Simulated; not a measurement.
**Formation energy and levels of the substitutional impurity Bi_Al in Al2O3 (R-3c)**

Aim: at which Fermi levels does Bi_Al in Al2O3 (R-3c) change its charge? The model is a cell of 80 host atoms with 1 Al taken out and 1 Bi put in.

Main program and level: unnamed code; place-levels on PBEsol runs: charge-transition levels and formation energies with image-charge correction and potential alignment at the atomic sites; PAW set soft_1.

The experiments to compare with:

For Al2O3, alpha (corundum) (high-purity reference sample), “Multi-petahertz electron interference in Cr:Al2O3 solid-state material” (2018, pmc:5906618) quotes earlier work: band gap (optical band gap of host from absorption) 8.7 eV [literature value quoted for a high-purity sample; optical absorption edge, temperature …].

### 1. Set-up

The cell holds 80 atoms: 31 Al, 1 Bi and 48 O. Cell: a = 10.278 Å, b = 10.278 Å, c = 10.278 Å, α = 55.3°, β = 55.3°, γ = 55.3°. It derives from Al2O3 (space group R-3c). Nearest the centre at fractional (0.426, 0.426, 0.426): Bi2 at 0.00 Å, O49 at 1.86 Å, O20 at 1.86 Å, O26 at 1.86 Å, O47 at 1.97 Å, O25 at 1.97 Å, O18 at 1.97 Å, Al1 at 2.66 Å.

The host's dielectric constants go in as inputs: (3.29, 3.29, 3.26) for the electrons alone, (9.66, 9.66, 11.75) with the ions, from a response run on this crystal (DFPT, PBEsol) at that run's own cell.

The cell's shortest repeat is 9.5 Å.

### 2. What was run first

A transition level is the Fermi level at which two charge states cost the same, so each charge needs its own total energy, at its own relaxed structure.

Each atom starts 0.05 Å or so off its site in a random direction: a symmetric start keeps its symmetry, and would miss off-centre moves and Jahn–Teller distortions. Forces are taken at one point at (¼, ¼, ¼). The cell holds 1 electron more than the neutral one, with a uniform background that keeps it neutral on the whole. The electron count is odd, so at least one spin is unpaired; this run locks the moment at 1 μB.

The sampling was tested on the host first: at the k-points planned (1x1x1 shifted 0.25 0.25 0.25) its energy lies 0.004 eV an atom from the dense-mesh value, under the bound of 0.02 eV set for this test; that bounds the host's error, not the defect's.

One of the inputs; charge, spin and start change from state to state.

qm1_M1.relax/input.yaml

```yaml
crystal:
  lattice:
    - [4.77330533, 2.75586912, 8.67524507]
    - [-4.77330533, 2.75586912, 8.67524507]
    - [0.0, -5.51173823, 8.67524507]
  atoms:
    - { symbol: Al, position: [0.3239766, 0.3239766, 0.3239766] }
    - { symbol: Bi, position: [0.4260234, 0.4260234, 0.4260234] }
[... 8 atom lines left out ...]
    - { symbol: Al, position: [0.3239766, 0.3239766, 0.8239766] }
[... 4 atom lines left out ...]
    - { symbol: O, position: [0.47208415, 0.125, 0.77791585] }
[... 1 atom line left out ...]
    - { symbol: O, position: [0.375, 0.22208415, 0.52791585] }
[... 1 atom line left out ...]
    - { symbol: O, position: [0.27791585, 0.47208415, 0.625] }
    - { symbol: Al, position: [0.3239766, 0.8239766, 0.3239766] }
[... 3 atom lines left out ...]
    - { symbol: O, position: [0.22208415, 0.52791585, 0.375] }
    - { symbol: O, position: [0.47208415, 0.625, 0.27791585] }
[... 2 atom lines left out ...]
    - { symbol: O, position: [0.125, 0.77791585, 0.47208415] }
[... 3 atom lines left out ...]
    - { symbol: Al, position: [0.0739766, 0.5739766, 0.5739766] }
[... 4 atom lines left out ...]
    - { symbol: O, position: [0.375, 0.72208415, 0.52791585] }
[... 2 atom lines left out ...]
    - { symbol: Al, position: [0.8239766, 0.3239766, 0.3239766] }
[... 5 atom lines left out ...]
    - { symbol: O, position: [0.52791585, 0.375, 0.22208415] }
[... 1 atom line left out ...]
    - { symbol: O, position: [0.625, 0.27791585, 0.47208415] }
    - { symbol: O, position: [0.77791585, 0.47208415, 0.125] }
[... 2 atom lines left out ...]
    - { symbol: Al, position: [0.5739766, 0.0739766, 0.5739766] }
[... 3 atom lines left out ...]
    - { symbol: O, position: [0.52791585, 0.375, 0.72208415] }
[... 5 atom lines left out ...]
    - { symbol: Al, position: [0.5739766, 0.5739766, 0.0739766] }
[... 1 atom line left out ...]
    - { symbol: O, position: [0.72208415, 0.52791585, 0.375] }
[... 14 atom lines left out ...]
    - { symbol: O, position: [0.77791585, 0.97208415, 0.625] }
  host:
    repeats: [2, 2, 2]
    atoms:
      - { symbol: Al, position: [0.6479532, 0.6479532, 0.6479532] }
      - { symbol: Al, position: [0.8520468, 0.8520468, 0.8520468] }
      # ... 8 more atoms of the perfect host
total_charge: -1
basis:
  ecutwfc: 420
  xc_grid: 2
hamiltonian:
  xc: pbesol
  pseudopotentials: { kind: paw, paw: { folder: soft_1 }, xc_functional: pbe }
kpoints:
  mp_grid: { grid: [1, 1, 1], shift: [0.25, 0.25, 0.25] }
magnetization:
  spin_polarized: true
  initial_magnetization: 1
  spin_locking: { lock_magnetization: hard }
scf:
  occupations: { method: fixed }
  max_iter: 100
output:
  forces: true
  charged_corrections:
    epsilon: [3.29, 3.29, 3.26]
    static_epsilon: [9.66, 9.66, 11.75]
    defect_position: [0.426023, 0.426023, 0.426023]
relax:
  f_tol: 0.02
  max_steps: 80
  random_displacement: { amplitude: 0.05, seed: 4569 }
checkpoint:
  write: "../qm1_M1.relax.run"
  compress: false
  write_wavefunctions: true
  write_every: 100000
```

Run with:

```
> dft run input.yaml --threads 4 --pin off --max-ram 7536MiB --backend cpu --events-out ev --progress --plain --runs-dir out
```

Defect states can disperse in a cell of this size, so the energy is taken again at a 2×2×2 shifted mesh, on the relaxed structure.

The run of this state that the levels use, under PBEsol:

qm1_M1.point/input.yaml

```yaml
crystal:
  checkpoint: "../qm1_M1.relax.run"
  host: checkpoint
total_charge: -1
basis:
  ecutwfc: 420
  xc_grid: 2
hamiltonian:
  xc: pbesol
  pseudopotentials: { kind: paw, paw: { folder: soft_1 }, xc_functional: pbe }
kpoints:
  mp_grid: { grid: [2, 2, 2], shift: [0.5, 0.5, 0.5] }
magnetization:
  spin_polarized: true
  initial_magnetization: 1
  spin_locking: { lock_magnetization: hard }
scf:
  occupations: { method: fermi_dirac, width: 0.01 }
  max_iter: 100
output:
  forces: true
  eigenvalues: true
  charged_corrections:
    epsilon: [3.29, 3.29, 3.26]
    static_epsilon: [9.66, 9.66, 11.75]
    defect_position: [0.426023, 0.426023, 0.426023]
  eigenstates: { localisation: true }
  populations: true
  efg: {}
  band_densities: [{ bands: [v1, v1] }, { bands: [c1, c1] }]
  write_density: true
  write_potential: true
  volumetric_format: npy
  elf: true
checkpoint:
  read: "../qm1_M1.relax.run"
  write: "../qm1_M1.point.run"
  compress: false
  write_wavefunctions: false
  write_every: 100000
```

Relaxations under PBEsol at one point at (¼, ¼, ¼); times on 4 threads of Intel Xeon Platinum 8259CL at 2.50GHz (Skylake/Cascade Lake), shared host:

| charge | moment (μB) | occupations | outcome | steps | largest displacement against the far atoms (Å) | time |
| --- | --- | --- | --- | --- | --- | --- |
| −1 | 1 | fixed | converged | 9 | 0.58 | 2.4 min |
| 0 | 0 | fixed | converged | 6 | 0.42 | 60 s |
| +1 | 1 | fixed | converged | 5 | 0.33 | 92 s |

Single points under PBEsol at a 2×2×2 shifted mesh; times on 4 threads of Intel Xeon Platinum 8259CL at 2.50GHz (Skylake/Cascade Lake), shared host:

| charge | moment (μB) | occupations | outcome | time |
| --- | --- | --- | --- | --- |
| −1 | 1 | fermi-dirac | converged | 99 s |
| 0 | 0 | fermi-dirac | converged | 61 s |
| +1 | 1 | fermi-dirac | converged | 2 min |

Distances (Å) from Bi2 to the nearest atoms after relaxation with PBEsol:

| charge | moment (μB) | 1. | 2. | 3. | 4. | 5. | 6. |
| --- | --- | --- | --- | --- | --- | --- | --- |
| −1 | 1 | O 2.13 | O 2.13 | O 2.13 | O 2.58 | O 2.58 | O 2.58 |
| 0 | 0 | O 2.13 | O 2.13 | O 2.13 | O 2.35 | O 2.35 | O 2.35 |
| +1 | 1 | O 2.08 | O 2.08 | O 2.08 | O 2.24 | O 2.24 | O 2.24 |

### 3. place-levels, PBEsol

A charged cell interacts with its images and the background, and its potential has another zero than the host's. place-levels removes the first by a point-charge model, screened by the static dielectric constant since the ions have relaxed around the charge, and the second by comparing potentials at atoms far from the defect.

The host is a run of the defect-free crystal in the same cutoffs, grids and k-points, so that basis and sampling errors cancel in part in the differences. The host is run in a cell of 10 atoms on a matching mesh. Its band edges are searched through the zone by a band path, so the gap is smaller than, or equal to, that on the mesh. Chemical potentials are energies per atom of Al (fcc) and Bi (A7 rhombohedral), run with the same functional and cutoff.

levels.point.yaml

```yaml
host:
  run: host.point.run
states: [qm1_M1.point.run, q0.point.run, qp1_M1.point.run]
geometry_from:
  qm1_M1.point.run: qm1_M1.relax.run
  q0.point.run: q0.relax.run
  qp1_M1.point.run: qp1_M1.relax.run
  host.point.run: host.relax.run
chemical_potentials:
  Al:
    energy: -524.554572
    dataset: <sha256 of the dataset>
  Bi:
    energy: -12244.467737
    dataset: "<sha256 of the dataset>"
epsilon: [3.29, 3.29, 3.26]
static_epsilon: [9.66, 9.66, 11.75]
vertical:
  - { from: qm1_M1.point.run, to: qm1_M1.point_neutral.run }
  - { from: qp1_M1.point.run, to: qp1_M1.point_neutral.run }
```

Run with:

```
> dft place-levels levels.point.yaml -- --threads 4 --pin off --max-ram 7536MiB
```

Numbers of over 12 decimals in the logs are rounded to 6 here.

The program printed:

```text
[... repeated set-up lines and file paths are left out, and long positions are rounded to six places ...]
(+1/0) 1.808 eV above the valence edge, 4.230 eV under the conduction edge
(0/-1) 5.969 eV above the valence edge, 0.069 eV under the conduction edge
formation energy of charge +1: +6.514 eV with the Fermi level at the valence edge
formation energy of charge 0: +8.322 eV with the Fermi level at the valence edge
formation energy of charge -1: +14.292 eV with the Fermi level at the valence edge
vertical -1 to 0: no energy, since no alignment is typed
  the change from vertical[0].from (qm1_M1.point.run) to vertical[0].to (qm1_M1.point_neutral.run): by its potential at epsilon [3.29, 3.29, 3.26] it stands at 0.455 0.454 0.455, with an rms radius of about 1.5 Å (0.9 0.9 0.9 Å across the planes of the cell's [...]
vertical +1 to 0: no energy, since no alignment is typed
  the change from vertical[1].from (qp1_M1.point.run) to vertical[1].to (qp1_M1.point_neutral.run): by its potential at epsilon [3.29, 3.29, 3.26] it stands at 0.440 0.440 0.441, with an rms radius of about 2.3 Å (1.3 1.3 1.3 Å across the planes of the cell's [...]
  edges by pbesol, gap 6.038 eV; the host is sampled to repeats of 19.09 Å
  the defect's cells are sampled to repeats of 19.09 Å, like sampling
  charge +1: -55552.0678 eV with its correction of +0.644 eV, at epsilon [9.66, 9.66, 11.75], aligned at sites: +0.4148 eV, mean over 29 atomic sites at or beyond 4.77 Å from the defect at [0.4260, 0.4260, 0.4260], with +0.000000 for the charge's moments and [...]
  charge 0: +0.000 eV for its dipole among its images, +0.000 omitted
  charge -1: -55529.2794 eV with its correction of -0.194 eV, at epsilon [9.66, 9.66, 11.75], aligned at sites: +0.4231 eV, mean over 29 atomic sites at or beyond 4.77 Å from the defect at [0.4260, 0.4260, 0.4260], with +0.000000 for the charge's moments and [...]
  of states[2] (qp1_M1.point.run): its alignment with the host at atomic sites is doubtful: the mean over the far sites moves by -0.0806 eV from their farther parts to their nearer, more than 0.05 eV. [...]
  of states[1] (q0.point.run): its alignment with the host at atomic sites is doubtful: the mean over the far sites moves by -0.1022 eV from their farther parts to their nearer, more than 0.05 eV. [...]
  of states[0] (qm1_M1.point.run): its alignment with the host at atomic sites is doubtful: the mean over the far sites moves by -0.1186 eV from their farther parts to their nearer, more than 0.05 eV. [...]
  of vertical[0].from (qm1_M1.point.run): its displacements don't fall off away from the defect: farther atoms stand 0.022 Å off the host's places. [...]
  of vertical[0].to (qm1_M1.point_neutral.run): its displacements don't fall off away from the defect: farther atoms stand 0.022 Å off the host's places. [...]
  of vertical[1].from (qp1_M1.point.run): its displacements don't fall off away from the defect: farther atoms stand 0.017 Å off the host's places. [...]
  of vertical[1].to (qp1_M1.point_neutral.run): its displacements don't fall off away from the defect: farther atoms stand 0.017 Å off the host's places. [...]
```

Wall time 0.52 s (4 threads of Intel Xeon Platinum 8259CL at 2.50GHz (Skylake/Cascade Lake), shared host).

Levels between the charges placed, in eV above the valence top:

|  | gap (eV) | (+1/0) | (0/−1) |
| --- | --- | --- | --- |
| PBEsol | 6.04 | 1.81 | 5.97 |

Corrections by state:

| charge | moment (μB) | image terms and alignment (eV) | band filling (eV) | ε used | over the lowest of its charge, as the program ranks them, band filling apart (eV) |
| --- | --- | --- | --- | --- | --- |
| +1 | 1.0 | 0.644 | - | principal values (9.66, 9.66, 11.75) | 0.000 |
| 0 | 0.0 | 0.000 | - | - | 0.000 |
| −1 | 1.0 | -0.194 | - | principal values (9.66, 9.66, 11.75) | 0.000 |

The charged structures listed were also run neutral, and place-levels reads from each pair, by the potential or the spins, how wide the charge is by which they differ; that can be the carrier of either run.

| charge | rms radius (Å) | spread where it is widest against the cell (Å) | wide from (Å) | reading |
| --- | --- | --- | --- | --- |
| +1 | 2.3 | 1.30 | 1.36 | narrow |
| −1 | 1.5 | 0.87 | 1.36 | narrow |

The neutral runs of these pairs need not share the spin of the lowest neutral state, and very wide values only mean spread over the cell.

From the program's caveats on the states, each cut to its opening words:

- charge +1 (1 μB): its alignment with the host at atomic sites is doubtful: the mean over the far sites moves by -0.0806 eV from their farther parts to their nearer, more than [...]
- charge +1 (1 μB): its displacements don't fall off away from the defect: farther atoms stand 0.017 Å off the host's places
- charge 0: its alignment with the host at atomic sites is doubtful: the mean over the far sites moves by -0.1022 eV from their farther parts to their nearer, more than [...]
- charge 0: its displacements don't fall off away from the defect: farther atoms stand 0.023 Å off the host's places
- charge −1 (1 μB): its alignment with the host at atomic sites is doubtful: the mean over the far sites moves by -0.1186 eV from their farther parts to their nearer, more than [...]
- charge −1 (1 μB): its displacements don't fall off away from the defect: farther atoms stand 0.022 Å off the host's places

The host's formation energy from the elements is -3.093 eV per atom; it sets how far the chemical potentials can move.

Limit set by the element alone; other compounds of these elements are not counted. Chemical potentials from the elements' reference states: Al 0.00 eV, O -5.15 eV, Bi 0.00 eV. Formation energies (Al-rich), with the Fermi level at the valence top and at the conduction bottom (gap 6.04 eV):

| charge | at valence top (eV) | at conduction bottom (eV) | correction included (eV) |
| --- | --- | --- | --- |
| +1 | 6.51 | 12.55 | 0.64 |
| 0 | 8.32 | 8.32 | 0.00 |
| −1 | 14.29 | 8.25 | -0.19 |

```tsv
Fermi level (eV)	lowest formation energy (eV)
0.00	6.51
0.55	7.06
1.10	7.61
1.65	8.16
2.19	8.32
2.74	8.32
3.30	8.32
3.84	8.32
4.39	8.32
4.94	8.32
5.49	8.32
6.04	8.25
```

Limit set by the element alone; other compounds of these elements are not counted. Chemical potentials from the elements' reference states: O 0.00 eV, Al -7.73 eV, Bi 0.00 eV. Formation energy by charge state (O-rich; gap 6.04 eV):

| charge | at valence top (eV) | at conduction bottom (eV) | correction included (eV) |
| --- | --- | --- | --- |
| +1 | -1.22 | 4.82 | 0.64 |
| 0 | 0.59 | 0.59 | 0.00 |
| −1 | 6.56 | 0.52 | -0.19 |

(Fermi level (eV), lowest formation energy (eV)): (0.00, -1.22), (0.55, -0.67), (1.10, -0.12), (1.65, 0.43), (2.19, 0.59), (2.74, 0.59), (3.30, 0.59), (3.84, 0.59), (4.39, 0.59), (4.94, 0.59), (5.49, 0.59), (6.04, 0.52)

### 4. Effect of the sampling

The relaxations' own energies give the levels at their sampling, for comparison.

levels.relax_mesh.yaml

```yaml
host:
  run: host.relax.run
states: [qm1_M1.relax.run, q0.relax.run, qp1_M1.relax.run]
chemical_potentials:
  Al:
    energy: -524.554572
    dataset: <sha256 of the dataset>
  Bi:
    energy: -12244.467737
    dataset: "<sha256 of the dataset>"
```

Run with:

```
> dft place-levels levels.relax_mesh.yaml -- --threads 4 --pin off --max-ram 7536MiB
```

The program printed:

```text
(+1/0) 1.699 eV above the valence edge, 4.338 eV under the conduction edge
(0/-1) 5.911 eV above the valence edge, 0.126 eV under the conduction edge
formation energy of charge +1: +6.539 eV with the Fermi level at the valence edge
formation energy of charge 0: +8.238 eV with the Fermi level at the valence edge
formation energy of charge -1: +14.149 eV with the Fermi level at the valence edge
  edges by pbesol, gap 6.036 eV; the host is sampled to repeats of 9.55 Å
[... the lines on each state left out ...]
```

Elapsed: 0.17 s, on 4 threads.

Levels between neighbouring charges, in eV above the valence top:

|  | gap (eV) | (+1/0) | (0/−1) |
| --- | --- | --- | --- |
| one point at (¼, ¼, ¼) | 6.04 | 1.70 | 5.91 |
| a 2×2×2 shifted mesh | 6.04 | 1.81 | 5.97 |

Going from one point at (¼, ¼, ¼) to a 2×2×2 shifted mesh moves the levels that carry no band-filling term by up to 0.11 eV and formation energies against the elements by up to 0.14 eV.

### 5. What came out

```json
{
 "gap of the host": "6.04 eV (PBEsol)",
 "level (plus 1/0)": "1.81 eV above the valence top",
 "level (0/minus 1)": "5.97 eV above the valence top",
 "lowest of the charges placed, just above the valence top (0.02 eV)": "+1",
 "lowest of the charges placed, just below the conduction bottom (0.02 eV)": "−1",
 "lowest formation energy at mid-gap of the charges run, Al-rich": "8.32 eV",
 "lowest formation energy at mid-gap of the charges run, O-rich": "0.59 eV"
}
```

What this shows: Of the charges placed (−1, 0 and +1), the lowest changes at 1.81 eV (+1/0) and 5.97 eV (0/−1) above the valence top, in a gap of 6.04 eV. (0/−1) lies nearer to a band edge than the share of the finite-size correction in it (0.19 eV), and that correction holds for a localised charge alone. (0/−1) lies 0.07 eV from a band edge, less than the doubt on such levels. Charges above +1 and below −1 were not placed, so these runs say nothing of levels that involve them. States placed: +1 at 1 μB; 0 at 0 μB; −1 at 1 μB. Other spin states or structures, where not listed, weren't placed. Bi is taken at its element; compounds, which aren't counted here, bound the chemical potentials and would shift these formation energies. Going from one point at (¼, ¼, ¼) to a 2×2×2 shifted mesh moves the levels that carry no band-filling term by up to 0.11 eV and formation energies against the elements by up to 0.14 eV. The program doubts the alignment of potentials for at least one state, a sign that the cell is small. Keep in mind: PBEsol makes the gap too small and tends to spread out bound carriers; where a gas molecule sets a chemical potential or the host's formation energy, its binding is uncorrected; spin–orbit coupling, which can matter with heavy atoms, is left out; force components of up to 0.11 eV/Å remain in a run at the final settings.

Calculation against experiment:

| quantity | measured | PBEsol |
| --- | --- | --- |
| band gap (least gap of the host; the measured gap is an optical one, which needn't be the least gap) (eV) | 8.7 | 6.04 (-2.66 eV) |

Measured values from pmc:5906618 (2018).

**Verdict.** The band gap is off by -2.66 eV: a clear miss. Local and semilocal functionals usually give gaps below the measured ones. An optical gap can lie under the band gap by the exciton's binding. Zero-point and thermal motion shift the measured gap.

[Logs are printed without paths, hosts, clocks, repeated set-up lines and the standing remarks that a program may print on its own settings, such as how far it seeks lower states.]

[Hosts, paths, dates, database ids (printed as entryN), source tags and the programs' standing remarks are cut or masked in the printed files.]

[Where a table of states has a column of steps, it counts the stored structures, which are thinned; the runs took as many ionic steps or more.]

[A defect's name tells the site on which it was built; relaxed atoms can leave that site.]

[For some hosts the program warned that the k-mesh of the response run may be too coarse for force constants and the static dielectric constant; such warnings are not shown here.]
